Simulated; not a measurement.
# Charge state 0 of V_F in KF (Fm-3m), part 3 of 3

Aim: the structure, spin and electronic states of V_F in KF (Fm-3m) with charge 0. The model is a cell of 54 host atoms with 1 F taken out.

Plane-wave PAW DFT, PBEsol and HSE06; relaxation and single points of a defect supercell.

So far: Set-up; Geometry, PBEsol; Relaxation, HSE06.

## (4) Single point on the relaxed structure

Level of this step: plane-wave PAW DFT, HSE06; single point of a supercell; PAW set soft_1.

The energy is taken again at one point at (¼, ¼, ¼), on the same structure. This run also reports how far each state near the gap is spread, and the spin density at the nuclei.

The sampling is now one point at (¼, ¼, ¼).

File q0_M1.hybq/input.yaml:

```yaml
crystal:
  checkpoint: "../q0_M1.hrelax.run"
  host: checkpoint
basis:
  ecutwfc: 420
  xc_grid: 2
hamiltonian:
  xc: hse06
  pseudopotentials: { kind: paw, paw: { folder: soft_1 } }
kpoints:
  mp_grid: { grid: [1, 1, 1], shift: [0.25, 0.25, 0.25] }
magnetization:
  spin_polarized: true
  initial_magnetization: 1
  spin_locking: { lock_magnetization: hard }
scf:
  occupations: { method: fixed }
  max_iter: 60
output:
  forces: true
  charged_corrections:
    epsilon: 2.02
    static_epsilon: 6.21
    defect_position: [0.5, 0.5, 0.5]
  eigenvalues: true
  eigenstates: { localisation: true }
  populations: true
  efg: {}
  write_density: true
  write_potential: true
  volumetric_format: npy
checkpoint:
  read: "../q0_M1.hrelax.run"
  write: "../q0_M1.hybq.run"
  compress: false
  write_wavefunctions: false
  write_every: 100000
```

Started as:

```
dft run input.yaml --threads 4 --pin off --max-ram 14131MiB --backend cpu --events-out ev --progress --plain --runs-dir out
```

Numbers of over 12 decimals in the logs are rounded to 6 here.

The log of the run:

```text
[...]
Warning: kpoints.mp_grid.shift: disabling space-group detection — at a shift other than 0 and half a step a hybrid functional's run that is held to the crystal's symmetry can end above its lowest state, and by default nothing tells of it, so the full k-mesh [...]
[...]
Crystal: 53 atoms, lattice volume = 1009.949 Å³
Basis set: ecut = 420 eV, 19795 PW (Γ), exchange–correlation on 160×160×160 points (8 copies of the dense FFT grid, shifted against one another)
Bands: 266, of which v1, the nominal top of the filled ones, is band 213 counted from 1 (212 counted from 0)
Symmetry: 1 space group operations
k-points: 1
[...]
Stability of the state it starts from, as read at its close in the collinear treatment: not read, because the functional holds exact exchange (a hybrid, or Hartree-Fock), whose exchange loop this test does not read (fock_operator); its run was given moments
[...]
atom  50  K  V_zz =    +0.624239   η = 0.0047   by run symmetry: not_imposed
[...]
--- Band table (eV) ---
[...]
--- Löwdin populations: 53 sites ---
  site symbol       q [e]    m [muB]
     0      K      8.1363     0.0093
     1      F      7.8044     0.0001
[...]
9      F      7.8068     0.0041
[...]
21      F      7.8068     0.0041
  [... 1 atom left out ...]
    23      F      7.8066     0.0039
[...]
27      K      8.2250     0.1153
[...]
31      K      8.2250     0.1153
  [... 1 atom left out ...]
    33      K      8.2250     0.1153
  [... 4 atoms left out ...]
    38      F      7.8066     0.0039
  [... 4 atoms left out ...]
    43      K      8.2250     0.1153
  [... 1 atom left out ...]
    45      K      8.2250     0.1153
  [... 3 atoms left out ...]
    49      K      8.2250     0.1153
  [... 3 atoms left out ...]
  spilling = 0.004686 (of n_electrons = 425.000000)
[key lines of the parts left out:]
Magnetization: 1.0000 μB (213.0000 up, 212.0000 down)
Free energy (F): -62624.480912 eV
Fermi energy:    6.409992 (↑ 6.409992, ↓ -0.099699) eV
```

Elapsed: 11 min, on 4 threads of Arm Neoverse V1, shared host; peak memory 4.6 GiB; 43 min of CPU time.

Reading the cycles: dr2 is the Hartree energy of the density residual (eV), the measure of convergence; HF is the Harris–Foulkes estimate of the energy, which meets the free energy F at convergence.

Under HSE06 at one point at (¼, ¼, ¼) the largest force component on this structure is 0.01 eV/Å.

States next to the filling edge at the first k-point, on the run's own zero (eigenstates.tsv). The participation number counts the atoms that a state is spread over, of 53; bands count from 0.

| spin | band | energy (eV) | occupation | participation | largest share on | share |
| --- | --- | --- | --- | --- | --- | --- |
| down | 206 | -0.136 | 1.00 | 18.4 | F4 | 0.07 |
| down | 207 | -0.134 | 1.00 | 19.1 | F53 | 0.08 |
| down | 208 | -0.134 | 1.00 | 19.1 | F2 | 0.08 |
| down | 209 | -0.133 | 1.00 | 21.0 | F8 | 0.07 |
| down | 210 | -0.100 | 1.00 | 22.0 | F2 | 0.06 |
| down | 211 | -0.100 | 1.00 | 22.0 | F53 | 0.06 |
| down | 212 | 7.754 | 0.00 | 15.1 | K28 | 0.10 |
| down | 213 | 8.943 | 0.00 | 39.3 | K28 | 0.05 |
| down | 214 | 9.806 | 0.00 | 45.0 | K28 | 0.03 |
| down | 215 | 10.060 | 0.00 | 21.4 | K28 | 0.10 |
| down | 216 | 10.060 | 0.00 | 21.4 | K32 | 0.09 |
| up | 207 | -0.137 | 1.00 | 18.4 | F53 | 0.09 |
| up | 208 | -0.137 | 1.00 | 18.2 | F2 | 0.09 |
| up | 209 | -0.136 | 1.00 | 20.4 | F8 | 0.07 |
| up | 210 | -0.102 | 1.00 | 21.6 | F2 | 0.06 |
| up | 211 | -0.102 | 1.00 | 21.6 | F53 | 0.06 |
| up | 212 | 6.410 | 1.00 | 8.4 | K28 | 0.14 |
| up | 213 | 8.704 | 0.00 | 51.5 | K28 | 0.02 |
| up | 214 | 9.682 | 0.00 | 37.3 | K28 | 0.05 |
| up | 215 | 9.841 | 0.00 | 16.6 | K28 | 0.12 |
| up | 216 | 9.841 | 0.00 | 16.6 | K32 | 0.11 |
| up | 217 | 10.271 | 0.00 | 34.2 | K28 | 0.05 |

Under HSE06 at one point at (¼, ¼, ¼), the highest filled state is spin up, spread over 8 of 53 atoms, and the lowest empty one, 1.34 eV above it, is spin down, spread over 15 of 53 atoms.

Valence electrons by atom (Löwdin), nearest atoms first, with the excess over far atoms of the same element, which can also hold differences between inequivalent host sites (the log counts sites from 0):

| atom | distance from the centre (Å) | electrons | excess |
| --- | --- | --- | --- |
| K28 | 2.74 | 8.225 | 0.097 |
| K44 | 2.74 | 8.225 | 0.097 |
| K46 | 2.74 | 8.225 | 0.097 |
| K32 | 2.74 | 8.225 | 0.097 |
| K50 | 2.74 | 8.225 | 0.097 |
| K34 | 2.74 | 8.225 | 0.097 |
| F22 | 3.76 | 7.807 | 0.002 |
| F24 | 3.76 | 7.807 | 0.002 |

The largest moments in the atoms' spheres: K50 0.01, K32 0.01, K34 0.01, K46 0.01, K28 0.01, K44 0.01 μB.

Contact couplings A = (2/3) μ0 ge μB gN μN ρs / (2S h), for each element's most abundant magnetic isotope:

| atom | isotope | distance from the centre (Å) | contact spin density (e/Å³) | A (MHz) |
| --- | --- | --- | --- | --- |
| F16 | 19F | 3.77 | 0.0780 | 48.6 |
| F43 | 19F | 3.76 | 0.0780 | 48.6 |
| F12 | 19F | 3.76 | 0.0780 | 48.6 |
| F24 | 19F | 3.76 | 0.0780 | 48.6 |
| F39 | 19F | 3.76 | 0.0780 | 48.6 |
| F31 | 19F | 3.77 | 0.0779 | 48.6 |
| F10 | 19F | 3.76 | 0.0700 | 43.6 |
| F45 | 19F | 3.77 | 0.0700 | 43.6 |
| F29 | 19F | 3.77 | 0.0699 | 43.6 |
| F33 | 19F | 3.77 | 0.0699 | 43.6 |

Spin density in the ac plane at fractional y = 0.500, through the centre, with atoms of F within 0.45 Å of it.

Ten even steps from '_' (0.000 e/Å³) to '@' (0.056 e/Å³), each cell a mean:
```
________________________________________________________________
________________________________________________________________
________________________________________________________________
________________________________________________________________
____________..__________________..______________________________
________________________________________________________________
________________________________________________________________
____________________....::::::....______________________________
__________________..::--========--::..__________________________
__________________..::--++**##****==--..________________________
____________________::--++##%%@@%%##++--..______________________
__________....______..--++##%%@@@@@@##++--..________..__________
______________________..--++##@@@@@@%%**==::..______..__________
________________________..--++**%%%%##**==--..__________________
__________________________..::==++****++==::..__________________
____________________________....::--------::..__________________
__________________________________..........____________________
________________________________________________________________
________________________________________________________________
________________________________..__________________..__________
________________________________________________________________
________________________________________________________________
________________________________________________________________
________________________________________________________________
```
Columns run along a (11.3 Å), rows up along c (11.3 Å). Atoms in or near the plane, at fractional coordinates: F at (0.17, 0.17), F at (0.17, 0.50), F at (0.17, 0.83), F at (0.50, 0.17), F at (0.50, 0.83), F at (0.83, 0.17), F at (0.83, 0.50), F at (0.83, 0.83).

Valence density in the ac plane at fractional y = 0.500, through the centre, with atoms of F within 0.45 Å of it. It is the smooth field of the valence electrons, not physical close to the nuclei.

Values in units of 1e0 e/Å³, 13 rows by 16 columns, each cell a mean:
```
0.0 0.1 0.2 0.0 0.0 0.0 0.1 0.2 0.1 0.0 0.0 0.1 0.2 0.1 0.0 0.0
0.1 0.8 4.9 1.5 0.1 0.0 0.3 3.7 3.2 0.2 0.0 0.1 2.0 4.6 0.5 0.0
0.0 0.3 4.2 3.7 0.3 0.0 0.1 2.2 5.5 0.7 0.0 0.0 0.8 5.8 1.9 0.1
0.0 0.0 0.1 0.2 0.1 0.0 0.0 0.1 0.2 0.2 0.0 0.0 0.0 0.2 0.2 0.1
0.0 0.1 0.0 0.0 0.0 0.0 0.0 0.0 0.0 0.0 0.0 0.0 0.1 0.0 0.0 0.0
0.1 0.6 2.0 0.4 0.0 0.0 0.0 0.0 0.0 0.0 0.0 0.1 1.1 1.7 0.2 0.0
0.0 0.6 6.9 4.1 0.2 0.0 0.0 0.1 0.1 0.0 0.0 0.1 1.6 8.2 1.9 0.1
0.0 0.0 0.4 0.8 0.2 0.0 0.0 0.0 0.0 0.0 0.0 0.0 0.1 0.7 0.6 0.1
0.0 0.0 0.0 0.0 0.0 0.0 0.0 0.0 0.0 0.0 0.0 0.0 0.0 0.0 0.0 0.0
0.1 0.3 0.5 0.1 0.0 0.0 0.2 0.6 0.2 0.0 0.0 0.1 0.5 0.4 0.1 0.0
0.0 0.8 7.1 3.1 0.1 0.0 0.3 4.7 5.7 0.3 0.0 0.1 2.2 7.6 1.2 0.1
0.0 0.1 1.6 2.2 0.3 0.0 0.0 0.8 2.9 0.6 0.1 0.0 0.3 2.6 1.4 0.1
0.0 0.0 0.0 0.1 0.1 0.0 0.0 0.0 0.1 0.1 0.0 0.0 0.0 0.1 0.1 0.0
```
Columns run along a (11.3 Å), rows up along c (11.3 Å). Atoms in or near the plane, at fractional coordinates: F at (0.17, 0.17), F at (0.17, 0.50), F at (0.17, 0.83), F at (0.50, 0.17), F at (0.50, 0.83), F at (0.83, 0.17), F at (0.83, 0.50), F at (0.83, 0.83).

Electrostatic potential energy in the ac plane at fractional y = 0.500, through the centre, with atoms of F within 0.45 Å of it. With pseudopotentials it is smooth inside the atoms' cores, unlike the true potential.

Ten even steps from '0' (-34 eV) to '9' (9 eV), each cell a mean:
```
99999999999999999999999999999999
99999999999999999999999999999999
99973489999999535999999984379999
99960017999999400299999982005999
99995104999999830169999997202899
99999878999999998799999999977999
99999999999999999999999999999999
99999999999999999999999999999999
99999999999999999999999999999999
99999999999999999999999999999999
99973489999999999999999984369999
99960017999999999999999982005999
99995104999999999999999997202899
99999878999999999999999999977999
99999999999999999999999999999999
99999999999999999999999999999999
99999999999999999999999999999999
99999999999999999999999999999999
99973489999999535999999984379999
99960017999999400399999982005999
99995104999999830169999997202899
99999878999999997699999999977999
99999999999999999999999999999999
99999999999999999999999999999999
```
Columns run along a (11.3 Å; values clipped at the 3rd and 97th percentile), rows up along c (11.3 Å). Atoms in or near the plane, at fractional coordinates: F at (0.17, 0.17), F at (0.17, 0.50), F at (0.17, 0.83), F at (0.50, 0.17), F at (0.50, 0.83), F at (0.83, 0.17), F at (0.83, 0.50), F at (0.83, 0.83).

From the caveats of place-levels on the HSE06 run of this state at one point at (¼, ¼, ¼), each cut to its opening words:

- charge 0 (1 μB): its alignment with the host at atomic sites is doubtful: the cell is too small to show whether the defect's potential has decayed: take a larger one
- charge 0 (1 μB): flagged: stability check not made

## (5) Outcome

| Property | Result |
| --- | --- |
| charge | 0 |
| total moment | 1.00 μB, locked in the input |
| energy gained in the first finished relaxation of this state as set up | 0.24 eV, from the randomly displaced start |
| largest displacement from the ideal sites (HSE06) | 0.08 Å, counted against the far atoms |
| atoms nearest to the centre (HSE06) | K 2.74, K 2.74, K 2.74, K 2.74, K 2.74, K 2.74 Å |
| highest filled state at the first k-point | spin up, spread over 8 of 53 atoms |
| lowest empty state at the first k-point | 1.34 eV above it, spin down, spread over 15 of 53 atoms |
| largest moment in an atom's sphere | 0.01 μB on K50, 2.7 Å from the centre; 5 others come within a tenth of that |
| largest contact hyperfine coupling | 49 MHz (19F, F16) |

In words: At charge 0 the cell relaxes by 0.24 eV from its start (a figure that depends in part on that start) in its first finished relaxation; after the last one (HSE06) atoms stand up to 0.08 Å from the ideal sites; at the first k-point the highest filled state is spread over 8 of 53 atoms and the lowest empty one lies 1.34 eV above it. place-levels (HSE06) holds charge 0 at 1 μB, and puts (+1/0) at 6.39 eV and (0/−1) at 8.00 eV above the valence top, with a gap of 8.29 eV. The energy fell by 0.236 eV from the randomly displaced start; against the sites as typed, K34 ends farthest off, by 0.10 Å, once the mean shift is taken out. Under HSE06, from the first step to the last the energy fell by 0.002 eV, and the largest move was 0.015 Å (K34 and 1 other atom alike). Limits: one k-point off the zone centre stands for the whole zone.

[Logs are printed without paths, hosts, clocks, repeated set-up lines and the standing remarks that a program may print on its own settings, such as how far it seeks lower states.]

[Hosts, paths, dates, database ids (printed as entryN), source tags and the programs' standing remarks are cut or masked in the printed files.]

[A defect's name tells the site on which it was built; relaxed atoms can leave that site.]

[For some hosts the program warned that the k-mesh of the response run may be too coarse for force constants and the static dielectric constant; such warnings are not shown here.]
